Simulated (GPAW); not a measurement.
# Dielectric function and optical constants of SnS2 (Berndtite-2T), part 2 of 2

Wanted: where SnS2 (Berndtite-2T) starts to absorb, how strongly, and its refractive index. The cell comes from an older database entry, whose edges can differ from later determinations, mostly by under a per cent.

GPAW 26.7.0; DFT, LDA, plane-wave PAW (GPAW data sets), scalar-relativistic, RPA, optical limit.

So far. Step 2 (Ground state): There is a gap, 1.27 eV on this mesh (points off the mesh can give less), so no carriers' term is needed.

The database entry behind the starting cell differs from later determinations by our own check (c about 0.5 % short), so it need not match the best structure at ambient conditions.

### Step 4. Dielectric function, RPA

Local fields let the induced charge screen the field inside the cell, which as a rule lowers ε, most along directions where the density is uneven.

This step: DFT, LDA, plane-wave PAW (GPAW data sets), scalar-relativistic, RPA, optical limit (GPAW 26.7.0).

Input file df.py:

```python
from gpaw.response.df import DielectricFunction

df = DielectricFunction('full.gpw', frequencies={'type': 'nonlinear', 'domega0': 0.03, 'omega2': 8},
                        ecut=50,
                        eta=0.2,
                        nbands=46,
                        txt='df.txt')
for direction in ['x', 'z']:
    df.get_dielectric_function(xc='RPA', direction=direction, filename=f'df_{direction}.csv')
```

The run is started by

```
$ OMP_NUM_THREADS=1 python df.py
```

Numbers of over 12 decimals in the logs are rounded to 6 here.

What it wrote:

```text
Using integrator: PointIntegrator
NonLinearFrequencyDescriptor(from 0.000 to 52.232 eV, 471 points)
Nonperiodic BCs:  [False False False]
Using integrator: PointIntegrator
NonLinearFrequencyDescriptor(from 0.000 to 52.232 eV, 471 points)
Nonperiodic BCs:  [False False False]

Calculating chi0 body with:
    Ground state adapter containing:
    Number of spins: 1
    Number of kpoints: 1728
    Number of irreducible kpoints: 193
    Number of completely occupied states: 13
    Number of partially occupied states: 13

    Linear response parametrization:
    q_c: [0.0, 0.0, 0.0]
    Number of frequency points: 471
    Planewave cutoff: 50.0
    Number of bands: 46
    Number of planewaves: 55
    Broadening (eta): 0.2

Integrating chi0 body.

Symmetries of q_c:
    Direct symmetries (Uq -> q): 12
    Indirect symmetries (TUq -> q): 0
In total 12 allowed symmetries.

193 groups of equivalent kpoints. 88.831019% reduction.

Integral kind: spectral function

Calculating chi0 optical extensions with:
    Ground state adapter containing:
    Number of spins: 1
    Number of kpoints: 1728
    Number of irreducible kpoints: 193
    Number of completely occupied states: 13
    Number of partially occupied states: 13

    Linear response parametrization:
    Number of frequency points: 471
    Planewave cutoff: 50.0
    Number of bands: 46
    Number of planewaves: 55
    Broadening (eta): 0.2
Integrating chi0 head and wings.

Symmetries of q_c:
    Direct symmetries (Uq -> q): 12
    Indirect symmetries (TUq -> q): 0
In total 12 allowed symmetries.

193 groups of equivalent kpoints. 88.831019% reduction.

Integral kind: spectral function wings
```

Wall time 47 s (1 thread of Arm Neoverse V1, shared host); peak memory 0.31 GiB.

This step gave:

```
electronic dielectric constant ε∞, mean over x, y and z (by symmetry where fewer were run) : 7.888
main peak of Im epsilon, first axis                                                        : 4.663 eV
centre of weight of the strongest loss peak in the window                                  : 18.59 eV
```

Some rows of df_x.csv (energy; Re and Im without local fields; Re and Im with them):

```text
0.000000, 9.658024, 0.000000, 8.607519, 0.000000
0.555532, 9.815172, 0.118977, 8.745525, 0.104701
1.143969, 10.403034, 0.316239, 9.264873, 0.281737
1.768324, 11.808529, 1.188376, 10.506776, 1.112683
2.431988, 12.657759, 3.824849, 11.032262, 3.487963
3.138794, 12.856437, 5.653458, 11.020255, 4.773343
3.893091, 11.414230, 12.599043, 10.256028, 10.237517
4.699832, 4.799718, 14.910945, 5.099856, 13.135959
5.564682, -2.029077, 13.086481, -1.189492, 11.298935
6.494155, -3.095482, 8.022175, -1.472771, 7.520590
7.495775, -2.637583, 4.667356, -2.517469, 4.730637
8.578281, -0.979524, 4.711270, -0.853201, 3.413510
9.751884, -2.332536, 3.027874, -1.577491, 2.743440
11.028587, -1.734745, 1.912975, -1.197644, 1.816597
12.422601, -1.151354, 1.237620, -0.768965, 1.168963
13.950874, -0.905217, 0.841494, -0.440070, 0.925206
15.633783, -0.488461, 0.463885, -0.283307, 0.649912
17.496047, -0.153961, 0.315107, 0.006995, 0.413553
19.567954, 0.104081, 0.183085, 0.234614, 0.360049
21.887015, 0.321893, 0.104481, 0.337956, 0.252289
24.500258, 0.548857, 0.084740, 0.543739, 0.194124
```

Values under the direct gap are tails of Lorentzian lines. The Im ε by photon energy; read off at these points:

| photon energy (eV) | E ∥ x | E ∥ z |
| --- | --- | --- |
| 0.0 | 0 | 0 |
| 1.0 | 0.224 | 0.255 |
| 2.0 | 1.80 | 4.14 |
| 2.4 | 3.36 | 5.47 |
| 3.0 | 4.50 | 3.43 |
| 4.0 | 10.5 | 1.31 |
| 4.7 | 13.1 | 2.25 |
| 5.0 | 11.5 | 3.18 |
| 5.3 | 13.0 | 4.48 |
| 6.0 | 7.97 | 5.04 |
| 7.0 | 6.21 | 4.54 |
| 8.0 | 3.27 | 3.81 |
| 9.0 | 3.55 | 4.62 |
| 9.5 | 3.06 | 5.80 |
| 10.0 | 2.49 | 5.46 |
| 11.0 | 1.83 | 3.89 |
| 12.0 | 1.33 | 3.16 |
| 13.0 | 1.05 | 1.82 |
| 14.0 | 0.915 | 1.20 |
| 15.0 | 0.785 | 0.890 |
| 16.0 | 0.588 | 0.712 |
| 17.0 | 0.474 | 0.616 |
| 18.0 | 0.384 | 0.489 |
| 19.0 | 0.357 | 0.344 |
| 20.0 | 0.350 | 0.307 |
| 21.0 | 0.294 | 0.222 |
| 22.0 | 0.245 | 0.217 |
| 23.0 | 0.199 | 0.187 |
| 24.0 | 0.186 | 0.175 |

Re ε against photon energy:

| photon energy (eV) | E ∥ x | E ∥ z |
| --- | --- | --- |
| 0 | 8.61 | 6.45 |
| 1 | 9.09 | 6.95 |
| 2 | 10.9 | 8.89 |
| 3 | 10.7 | 2.89 |
| 4 | 9.48 | 4.30 |
| 5 | 3.42 | 6.19 |
| 6 | -1.21 | 3.61 |
| 7 | -2.48 | 2.31 |
| 8 | -1.86 | 1.75 |
| 9 | -1.35 | 3.17 |
| 10 | -1.43 | 0.00217 |
| 11 | -1.21 | -0.804 |
| 12 | -1.03 | -1.32 |
| 13 | -0.647 | -1.46 |
| 14 | -0.424 | -1.06 |
| 15 | -0.370 | -0.592 |
| 16 | -0.230 | -0.380 |
| 17 | -0.0710 | -0.191 |
| 18 | 0.0882 | -0.127 |
| 19 | 0.207 | 0.0133 |
| 20 | 0.281 | 0.152 |
| 21 | 0.283 | 0.249 |
| 22 | 0.343 | 0.359 |
| 23 | 0.436 | 0.437 |
| 24 | 0.505 | 0.512 |

Values under the direct gap are tails of Lorentzian lines. The Im ε, E ∥ x by photon energy; read off at these points:

| photon energy (eV) | without local fields | with local fields |
| --- | --- | --- |
| 0.0 | 0 | 0 |
| 1.0 | 0.253 | 0.224 |
| 2.0 | 1.93 | 1.80 |
| 3.0 | 5.27 | 4.50 |
| 4.0 | 12.8 | 10.5 |
| 4.6 | 15.1 | 13.0 |
| 4.7 | 14.9 | 13.1 |
| 5.0 | 13.2 | 11.5 |
| 5.3 | 15.3 | 13.0 |
| 6.0 | 9.56 | 7.97 |
| 7.0 | 6.03 | 6.21 |
| 8.0 | 3.68 | 3.27 |
| 8.8 | 4.92 | 3.72 |
| 9.0 | 4.36 | 3.55 |
| 10.0 | 2.76 | 2.49 |
| 11.0 | 1.92 | 1.83 |
| 12.0 | 1.29 | 1.33 |
| 13.0 | 1.09 | 1.05 |
| 14.0 | 0.831 | 0.915 |
| 15.0 | 0.568 | 0.785 |
| 16.0 | 0.427 | 0.588 |
| 17.0 | 0.349 | 0.474 |
| 18.0 | 0.279 | 0.384 |
| 19.0 | 0.218 | 0.357 |
| 20.0 | 0.184 | 0.350 |
| 21.0 | 0.131 | 0.294 |
| 22.0 | 0.100 | 0.245 |
| 23.0 | 0.104 | 0.199 |
| 24.0 | 0.0792 | 0.186 |

The reflectivity at normal incidence by photon energy; read off at these points:

| photon energy (eV) | E ∥ x (%) | E ∥ z (%) |
| --- | --- | --- |
| 0.0 | 24.2 | 18.9 |
| 0.5 | 24.4 | 19.2 |
| 1.0 | 25.2 | 20.3 |
| 1.5 | 26.8 | 22.8 |
| 2.0 | 29.0 | 27.7 |
| 2.5 | 30.2 | 25.5 |
| 3.0 | 30.8 | 17.6 |
| 3.5 | 34.2 | 12.5 |
| 4.0 | 37.6 | 13.4 |
| 4.5 | 39.7 | 17.9 |
| 5.0 | 40.1 | 21.6 |
| 5.5 | 46.5 | 25.0 |
| 6.0 | 42.0 | 23.8 |
| 6.5 | 42.3 | 23.3 |
| 7.0 | 45.2 | 22.6 |
| 7.5 | 45.5 | 21.1 |
| 8.0 | 41.9 | 20.2 |
| 8.5 | 32.9 | 17.4 |
| 9.0 | 36.9 | 22.4 |
| 9.5 | 38.6 | 28.5 |
| 10.0 | 39.1 | 32.3 |
| 10.5 | 39.4 | 32.6 |
| 11.0 | 39.0 | 32.8 |
| 11.5 | 38.8 | 32.8 |
| 12.0 | 40.4 | 36.6 |
| 12.5 | 35.8 | 41.2 |
| 13.0 | 34.7 | 43.1 |
| 13.5 | 30.1 | 40.2 |
| 14.0 | 30.0 | 42.9 |
| 14.5 | 28.1 | 40.7 |
| 15.0 | 30.3 | 35.9 |
| 15.5 | 30.0 | 36.2 |
| 16.0 | 29.1 | 32.3 |
| 16.5 | 26.2 | 30.5 |
| 17.0 | 24.2 | 26.6 |
| 17.5 | 21.3 | 27.1 |
| 18.0 | 17.3 | 26.7 |
| 18.5 | 14.7 | 25.5 |
| 19.0 | 11.9 | 22.8 |
| 19.5 | 10.8 | 18.1 |
| 20.0 | 9.06 | 14.9 |
| 20.5 | 9.83 | 13.6 |
| 21.0 | 8.98 | 10.6 |
| 21.5 | 7.73 | 7.99 |
| 22.0 | 6.95 | 6.44 |
| 22.5 | 5.72 | 5.50 |
| 23.0 | 4.46 | 4.40 |
| 23.5 | 3.73 | 3.60 |
| 24.0 | 3.14 | 3.01 |
| 24.5 | 2.60 | 2.30 |

Values under the direct gap are tails of Lorentzian lines. Table of loss function −Im 1/ε at q → 0 by energy loss; read off at these points:

| energy loss (eV) | E ∥ x | E ∥ z |
| --- | --- | --- |
| 0.00 | 0 | 0 |
| 0.50 | 0.00122 | 0.00221 |
| 1.00 | 0.00271 | 0.00527 |
| 1.50 | 0.00557 | 0.0121 |
| 2.00 | 0.0149 | 0.0430 |
| 2.50 | 0.0278 | 0.0985 |
| 3.00 | 0.0334 | 0.171 |
| 3.50 | 0.0346 | 0.123 |
| 4.00 | 0.0525 | 0.0647 |
| 4.50 | 0.0588 | 0.0490 |
| 5.00 | 0.0799 | 0.0656 |
| 5.50 | 0.0828 | 0.0939 |
| 6.00 | 0.123 | 0.131 |
| 6.50 | 0.128 | 0.154 |
| 7.00 | 0.139 | 0.175 |
| 7.50 | 0.165 | 0.181 |
| 8.00 | 0.231 | 0.217 |
| 8.50 | 0.279 | 0.205 |
| 9.00 | 0.246 | 0.147 |
| 9.50 | 0.263 | 0.160 |
| 10.00 | 0.302 | 0.183 |
| 10.50 | 0.331 | 0.220 |
| 11.00 | 0.380 | 0.247 |
| 11.50 | 0.419 | 0.261 |
| 12.00 | 0.469 | 0.270 |
| 12.50 | 0.607 | 0.281 |
| 13.00 | 0.690 | 0.335 |
| 13.50 | 0.830 | 0.414 |
| 14.00 | 0.900 | 0.469 |
| 14.50 | 0.930 | 0.586 |
| 15.00 | 1.04 | 0.779 |
| 15.50 | 1.23 | 0.865 |
| 16.00 | 1.48 | 1.09 |
| 16.50 | 1.83 | 1.31 |
| 17.00 | 2.06 | 1.48 |
| 17.50 | 2.42 | 1.60 |
| 17.83 | 2.52 | 1.82 |
| 18.00 | 2.47 | 1.92 |
| 18.50 | 2.36 | 2.38 |
| 19.00 | 2.10 | 2.90 |
| 19.21 | 1.99 | 3.00 |
| 19.50 | 1.95 | 2.93 |
| 20.00 | 1.74 | 2.62 |
| 20.50 | 1.85 | 2.54 |
| 21.00 | 1.76 | 2.00 |
| 21.50 | 1.54 | 1.47 |
| 22.00 | 1.38 | 1.23 |
| 22.50 | 1.08 | 1.01 |
| 23.00 | 0.867 | 0.826 |
| 23.50 | 0.732 | 0.696 |
| 24.00 | 0.642 | 0.599 |
| 24.50 | 0.582 | 0.523 |

At chosen wavelengths:

| wavelength (nm) | n x | k x | R (%) x | 1/α x | n z | k z | R (%) z | 1/α z |
| --- | --- | --- | --- | --- | --- | --- | --- | --- |
| 1550 | 2.98 | 0.027 | 24.8 | 4.5 µm | 2.60 | 0.034 | 19.7 | 3.6 µm |
| 633 | 3.30 | 0.254 | 28.8 | 199 nm | 3.07 | 0.596 | 27.5 | 84 nm |
| 450 | 3.34 | 0.627 | 30.5 | 57 nm | 2.19 | 1.084 | 22.8 | 33 nm |
| 405 | 3.36 | 0.682 | 31.0 | 47 nm | 1.90 | 0.825 | 16.4 | 39 nm |
| 365 | 3.50 | 0.823 | 33.1 | 35 nm | 1.89 | 0.559 | 12.7 | 52 nm |
| 248 | 2.78 | 2.070 | 40.1 | 9.5 nm | 2.56 | 0.620 | 21.6 | 32 nm |
| 193 | 1.79 | 2.136 | 42.0 | 7.2 nm | 2.08 | 1.180 | 23.5 | 13 nm |

Below the direct gap, k and the depth come from the tails of the Lorentzian lines, not from transitions.

Rows near the edge hang on the gap, which this functional as a rule makes too small, and phonon-assisted absorption is left out.

### Step 5. Results

```yaml
electronic_dielectric_constant_eps_infinity_mean_over_x_y_and_z_by_symmetry_where_fewer_were_run_rpa: 7.89
main_peak_of_im_epsilon_first_axis: 4.66 eV
centre_of_weight_of_the_strongest_loss_peak_in_the_window_first_axis: 18.6 eV
```

In words: At this level (LDA, RPA) SnS2 has a mean ε∞ = 7.89 and n = 2.98 at 1550 nm (E ∥ x), and Im ε peaks at 4.7 eV (E ∥ x). On the mesh the gap is 1.24 eV and the least direct gap 1.73 eV, so on this mesh the band edges lie at different points. Local fields change the static value along x from 9.66 to 8.61 (-11 %). Distinct maxima of Im ε, read by a parabola through the highest points, lie at 4.66 eV (13), 5.34 eV (13) and 8.84 eV (3.7) for E ∥ x. The static values by axis are 8.61 (x), 6.45 (z). Excitons and phonon-assisted transitions are missing; LDA gaps are as a rule too small, which pulls the onset down and ε∞ up. Spin-orbit coupling is left out although heavy atoms are present. The sum runs over mesh points, so small or evenly spaced maxima can still be ripples of the mesh.

[Machine, clock and banner lines and Python warnings are left out of the logs.]

[Logs are printed without paths, hosts, clocks, repeated set-up lines and the standing remarks that a program may print on its own settings, such as how far it seeks lower states.]

[Hosts, paths, dates, database ids (printed as entryN), source tags and the programs' standing remarks are cut or masked in the printed files.]
